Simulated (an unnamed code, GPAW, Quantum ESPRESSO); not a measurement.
# Angle-resolved view of the (001) face of PtTe (12-atom slab), part 9 of 9

How far below the vacuum do the levels of the (001) face of PtTe (12-atom slab) lie, and where along the normal do they sit?

What experiments report for this system:
- Band energy, surface band crossing at M-bar relative to Fermi level: -1.4 eV (ARPES, 11 eV laser, curvature analysis; crystal cleaved in vacuum; 7 K; very weak surface-band feature, read from a curvature plot and assigned by comparison with theory). “Electronic and topological properties of the van der Waals layered superconductor PtTe”, 2022, arxiv:2203.06655.

unnamed code, Quantum ESPRESSO 7.5 and GPAW 26.7.0; DFT, LDA, plane-wave PAW, default files, scalar-relativistic (the session's first sound run).

So far, work function, upper face (eV): step 3 (relaxing the atoms, LDA) 4.73; step 4 (bands by layer, LDA) 4.79; step 5 (with spin–orbit coupling, LDA spin-orbit) 4.78; step 8 (Quantum ESPRESSO: planar potential) 4.82; step 11 (the same cell in GPAW, LDA, GPAW) 4.82.

### 12. The programs side by side

Same cell, functional and SCF mesh; potentials, basis and cutoffs are each program's own. Levels count from each run's own zero.

```
                      quantity  unnamed    QE   GPAW
work function, upper face (eV)    4.79   4.82   4.82
               level at K (eV)   -1.09  -1.07  -1.10
               level at K (eV)   -1.03  -1.01  -1.03
               level at K (eV)   -0.72  -0.71  -0.72
               level at K (eV)   -0.69  -0.69  -0.70
               level at Γ (eV)   -0.63  -0.62  -0.61
               level at Γ (eV)    0.27   0.28   0.29
               level at Γ (eV)    0.73   0.72   0.73
               level at Γ (eV)    0.97   0.95   0.97
               level at M (eV)   -1.12  -1.12  -1.11
               level at M (eV)   -0.87  -0.87  -0.86
               level at M (eV)   -0.24  -0.25  -0.23
               level at M (eV)    0.23   0.22   0.24
```

### 13. GPAW: core holes

System of this step: TePt. The cell holds 48 atoms: 24 Te and 24 Pt. Its edges and angles: a = 7.926 Å, b = 7.926 Å, c = 30.239 Å, α = 90.0°, β = 90.0°, γ = 120.0°. It derives from TePt. How the cell was made: stoichiometric; both faces alike. Regions: L1, 4 atoms (4 Te); L2, 4 atoms (4 Pt); L3, 4 atoms (4 Pt); mid, 8 atoms (8 Pt); rest, 28 atoms (20 Te and 8 Pt). Vacuum lies along c.

Core holes in GPAW use datasets generated with one core electron removed, a separate route to the same levels.

run.py

```python
import json
import numpy as np
from ase import Atoms
from ase.parallel import paropen
from gpaw import GPAW, PW, FermiDirac, Mixer, MixerDif, setup_paths

setup_paths.insert(0, '.')
atoms = Atoms(['Te', 'Te', 'Te', 'Te', 'Pt', 'Pt', 'Pt', 'Pt', 'Pt', 'Pt', 'Pt', 'Pt', 'Te', 'Te', 'Te', 'Te', 'Te', 'Te', 'Te', 'Te', 'Pt', 'Pt', 'Pt', 'Pt', 'Pt', 'Pt', 'Pt', 'Pt', 'Te', 'Te', 'Te', 'Te', 'Te', 'Te', 'Te', 'Te', 'Pt', 'Pt', 'Pt', 'Pt', 'Pt', 'Pt', 'Pt', 'Pt', 'Te', 'Te', 'Te', 'Te'],
              cell=[[7.926265, 0.0, 0.0], [-3.963132, 6.864346, 0.0], [0.0, 0.0, 30.238755]],
              scaled_positions=[[0.333333, 0.166667, 0.779051], [0.333333, 0.666667, 0.779051], [0.833333, 0.166667, 0.779051], [0.833333, 0.666667, 0.779051], [0.166667, 0.333333, 0.739794], [0.166667, 0.833333, 0.739794], [0.666667, 0.333333, 0.739794], [0.666667, 0.833333, 0.739794], [-0.0, -0.0, 0.692469], [-0.0, 0.5, 0.692469], [0.5, -0.0, 0.692469], [0.5, 0.5, 0.692469], [0.333333, 0.166667, 0.65253], [0.333333, 0.666667, 0.65253], [0.833333, 0.166667, 0.65253], [0.833333, 0.666667, 0.65253], [0.166667, 0.333333, 0.564763], [0.166667, 0.833333, 0.564763], [0.666667, 0.333333, 0.564763], [0.666667, 0.833333, 0.564763], [0.0, 0.0, 0.524451], [0.0, 0.5, 0.524451], [0.5, 0.0, 0.524451], [0.5, 0.5, 0.524451], [0.333333, 0.166667, 0.475549], [0.333333, 0.666667, 0.475549], [0.833333, 0.166667, 0.475549], [0.833333, 0.666667, 0.475549], [0.166667, 0.333333, 0.435237], [0.166667, 0.833333, 0.435237], [0.666667, 0.333333, 0.435237], [0.666667, 0.833333, 0.435237], [0.0, 0.0, 0.34747], [0.0, 0.5, 0.34747], [0.5, 0.0, 0.34747], [0.5, 0.5, 0.34747], [0.333333, 0.166667, 0.307531], [0.333333, 0.666667, 0.307531], [0.833333, 0.166667, 0.307531], [0.833333, 0.666667, 0.307531], [0.166667, 0.333333, 0.260206], [0.166667, 0.833333, 0.260206], [0.666667, 0.333333, 0.260206], [0.666667, 0.833333, 0.260206], [0.0, 0.0, 0.220949], [0.0, 0.5, 0.220949], [0.5, 0.0, 0.220949], [0.5, 0.5, 0.220949]],
              pbc=(True, True, True))
params = dict(mode=PW(420),
              xc='LDA',
              kpts={'size': (3, 3, 1), 'gamma': True},
              occupations=FermiDirac(0.02),
              nbands=-11,
              maxiter=200,
              txt='gs.txt',
              mixer=Mixer(0.05, 8, 80))
atoms.calc = calc = GPAW(**params)
atoms.get_potential_energy()
ef = calc.get_fermi_level()
nk, ns = len(calc.get_ibz_k_points()), calc.get_number_of_spins()
out = dict(free=atoms.get_potential_energy(force_consistent=True), ef=ef, nel=calc.get_number_of_electrons(), cell=atoms.cell[:], frac=atoms.get_scaled_positions(wrap=False),
           eig=[[calc.get_eigenvalues(k, s) for k in range(nk)] for s in range(ns)], forces=atoms.get_forces(apply_constraint=False))
out['v'] = calc.get_electrostatic_potential().mean(axis=(0, 1))
out['site_potential'] = calc.get_atomic_electrostatic_potentials()
e0 = out['free'] + calc.get_reference_energy()
out['levels'] = {}
for i in [0, 4, 8, 20]:
    hole = atoms.copy()
    hole.calc = GPAW(**{**params, 'charge': -1, 'txt': f'hole{i}.txt', 'setups': {**params.get('setups', {}), i: 'hole' + params.get('setups', {}).get(atoms[i].symbol, '')}})
    out['levels'][i] = hole.get_potential_energy(force_consistent=True) + hole.calc.get_reference_energy() - e0
    with paropen('out.json', 'w') as f:
        json.dump(out, f, default=lambda a: a.tolist())
```

Run with:

```
gpaw-setup -f LDA Te > setup.log
gpaw-setup -f LDA Pt > setup.log
gpaw-setup -f LDA --core-hole=3d,1.0 --name=hole Te > setup.log
gpaw-setup -f LDA --core-hole=4f,1.0 --name=hole Pt > setup.log
OMP_NUM_THREADS=1 mpirun -n 4 gpaw python run.py > run.log
```

Numbers of over 12 decimals in the logs are rounded to 6 here.

The log of the run:

```text
__  _  _
 | _ |_)|_||  |
 |__||  | ||/\| - 26.7.0

units:  Angstrom and eV
cores:  4
OpenMP: True

Versions:

Paths:

Git-hashes:

OMP_NUM_THREADS: 1

Environment variables:
  GPAW_CPUPY:          False
  GPAW_DEBUG:          False
  GPAW_MPI_BACKEND:    cgpaw
  GPAW_MPI_OPTIONS:    None
  GPAW_NO_C_EXTENSION: False
  GPAW_NO_GPU_MPI:     False
  GPAW_TRACE:          False
  GPAW_USE_GPUS:       False

Input parameters:
  mode=PW(ecut=420.0),
  kpts=MonkhorstPack(size=(3, 3, 1), gamma=True),
  maxiter=200,
  mixer=Pulay(name='pulay', nmaxold=8, beta=0.05, weight=80, sigma=0.015, g_ss=None),
  nbands=-11,
  occupations=Occupations(name='fermi-dirac', width=0.02, fixmagmom=False),
  xc=XC(name='LDA')

Diagonalizing LCAO Hamiltonian
Converting LCAO to pw mode

               Te       Te
           Pt       Pt

             Pt  Te    Pt  Te
         Pt        Pt
               Te       Te

            Pt   Te   Pt   Te
           Te       Te

[...]
Pt        Pt
[...]
TPt      TePt
[...]
Pt       Pt
            Te   Pt   Te   Pt
             Pt        Pt
         Te        Te

            Te        Te

Atoms  # Å, Bohr magnetons
|    | symbol |         x |        y |         z |    initial magnetic moments |
|----|--------|-----------|----------|-----------|-----------------------------|
|  0 |     Te |  1.981562 | 1.144060 | 23.557532 | ( 0.0000,  0.0000,  0.0000) |
|  1 |     Te | -0.000004 | 4.576233 | 23.557532 | ( 0.0000,  0.0000,  0.0000) |
|  2 |     Te |  5.944695 | 1.144060 | 23.557532 | ( 0.0000,  0.0000,  0.0000) |
[...]
|  4 |     Pt |  0.000004 | 2.288113 | 22.370450 | ( 0.0000,  0.0000,  0.0000) |
|  5 |     Pt | -1.981562 | 5.720286 | 22.370450 | ( 0.0000,  0.0000,  0.0000) |
|  6 |     Pt |  3.963137 | 2.288113 | 22.370450 | ( 0.0000,  0.0000,  0.0000) |
[...]
| 42 |     Pt |  3.963137 | 2.288113 |  7.868305 | ( 0.0000,  0.0000,  0.0000) |
| 43 |     Pt |  1.981571 | 5.720286 |  7.868305 | ( 0.0000,  0.0000,  0.0000) |
[...]
| 46 |     Te |  3.963132 | 0.000000 |  6.681223 | ( 0.0000,  0.0000,  0.0000) |
| 47 |     Te |  1.981567 | 3.432173 |  6.681223 | ( 0.0000,  0.0000,  0.0000) |

Unit cell  # Å
| periodic |         x |        y |         z |   lengths |     angles |
|----------|-----------|----------|-----------|-----------|------------|
|      yes |  7.926265 | 0.000000 |  0.000000 |  7.926265 |  90.000000 |
|      yes | -3.963132 | 6.864346 |  0.000000 |  7.926264 |  90.000000 |
|      yes |  0.000000 | 0.000000 | 30.238755 | 30.238755 | 120.000000 |

Number of symmetries: 1
Symmetry operations  # r_c * U_cc + t_c -> r_c
[...]
|   5d |  9.000 |      -6.387 |    1.307 |
    |    s |        |      21.281 |    1.307 |
    |    d |        |      20.825 |    1.307 |

    Using partial waves for Pt as LCAO basis

Reference energy: -16433621.880289  # eV

eigensolver:
  PPCG
  Converge bands: occupied
  niter=2

density mixing:
  Pulay-Mixer
  Linear mixing parameters: 0.05
  Old densities: 8
  Fourier metric: weight=80, sigma=0.015

occupation numbers:
  Fermi-Dirac:
    width: 0.0200  # eV

poisson solver:
  ecut: 3360.0  # eV

xc functional:
  name: None

convergence criteria:
- Maximum [total energy] change in last 3 cyles: 0.0005 eV / valence electron
- Maximum integral of absolute [dens]ity change: 0.0001 electrons / valence electron
- Maximum integral of absolute [eigenst]ate change: 4e-08 eV^2 / valence electron
maximum number of iterations: 200

SCF iterations
|iter     |      energy | eigst |  dens |
|---------|-------------|-------|-------|
|iter:   1| -308.579033 | +0.39 |       |
|iter:   2| -307.045481 | -1.17 | -1.18 |
|iter:   3| -300.793587 | -1.18 | -1.21 |
|iter:   4| -299.686782 | -1.81 | -1.44 |
[...]
|iter:   8| -297.891536 | -2.23 | -1.95 |
|iter:   9| -297.716075 | -2.29 | -2.10 |
|iter:  10| -297.697786c| -2.99 | -2.37 |
|iter:  11| -297.680707c| -3.67 | -2.52 |
|iter:  12| -297.691799c| -2.89 | -2.65 |
[...]
|iter:  21| -297.670208c| -5.99 | -3.82 |
|iter:  22| -297.670186c| -6.07 | -3.92 |
|iter:  23| -297.670200c| -6.43 | -4.21c|
|iter:  24| -297.670202c| -7.14 | -4.22c|
|iter:  25| -297.670202c| -6.89 | -4.33c|
|iter:  26| -297.670202c| -7.32 | -4.48c|
|iter:  27| -297.670201c| -7.63c| -4.52c|

Converged in 27 steps
Energy contributions relative to reference atoms: (reference = -16433621.880289)

Energy contributions:
  Kinetic:           4.180289
  Coulomb:         -31.043948
  Zero:            -13.632144
  External:          0.000000
  Xc:             -257.167275
  Entropy:          -0.014247
  Spinorbit:         0.000000
  ----------------------------
  Free energy:    -297.677325
  Extrapolated:   -297.670201

dipole moment: (-122.345360, -211.990824, -0.010261)  # |e|*Ang

Fermi level: 3.845
Eigenvalues  # (at kpt = [0.000, 0.000, 0.000])
| band index |      eig [eV] | occ [0-2] |
|------------|---------------|-----------|
|          0 |       -49.088 |     2.000 |
|        ... |               |           |
|        255 |         2.674 |     2.000 |
|        256 |         2.934 |     2.000 |
[...]
|        270 |         4.777 |     0.000 |
|        ... |               |           |
|        274 |         5.332 |     0.000 |

No gap
No difference between direct/indirect transitions

Forces  # eV/Ang
|        x |        y |        z |
|----------|----------|----------|
|  0.00006 | -0.00007 | -0.13536 |  # Te   0
|  0.00006 | -0.00007 | -0.13536 |  # Te   1
|  0.00006 | -0.00007 | -0.13536 |  # Te   2
[...]
|  0.00002 |  0.00002 |  0.13539 |  # Te  46
|  0.00002 |  0.00002 |  0.13539 |  # Te  47

```

The run was cut off at its time limit.

### 14. What came out

- work function: 4.79 eV
- Pt 5d centre of the filled part above −10 eV, from the plotted curve, middle: -3.29 eV
- Pt 5d centre of the filled part above −10 eV, from the plotted curve, layer 3: -3.38 eV

The Fermi level of the (001) face of PtTe (12-atom slab) lies 4.79 eV below the vacuum. Only the strongest levels a point were stored, too few to count surface states. At 21.2 eV the valence spectrum has its highest listed peaks within 10.8 eV at 1.9 eV (Pt 5d), 2.5 eV (Pt 5d), 3.7 eV (Pt 5d), 4.3 eV (Pt 5d) and 5.0 eV (Pt 5d). At 1486.7 eV the valence spectrum has its highest listed peaks within 13 eV at 1.8 eV (Pt 5d), 2.5 eV (Pt 5d), 3.7 eV (Pt 5d), 4.2 eV (Pt 5d) and 5.0 eV (Pt 5d). The shell named is the one with most of the intensity, cross sections included, not always the one with most states there. With spin-orbit coupling on, the work function stays within 0.02 eV. The plane-wave programs agree on the work function, upper face to 0.03 eV. Over the 12 levels in this table, those of QE differ from the unnamed code's by 0.009 eV on average and 0.019 eV at most, matching each to the nearest level within 0.3 eV. Over the 12 levels in this table, those of GPAW differ from the unnamed code's by 0.008 eV on average and 0.023 eV at most, matching each to the nearest level within 0.3 eV. No difference from the measured values is worked out, since they weren't matched one to one with these outputs.

[Logs are printed without paths, hosts, clocks, repeated set-up lines and the standing remarks that a program may print on its own settings, such as how far it seeks lower states.]

[Hosts, paths, dates, database ids (printed as entryN), source tags and the programs' standing remarks are cut or masked in the printed files.]

[Maps of the electrostatic potential energy from the unnamed code leave out the sawtooth potential of an applied field or a dipole correction, so their vacuum need not be flat; work functions include it.]
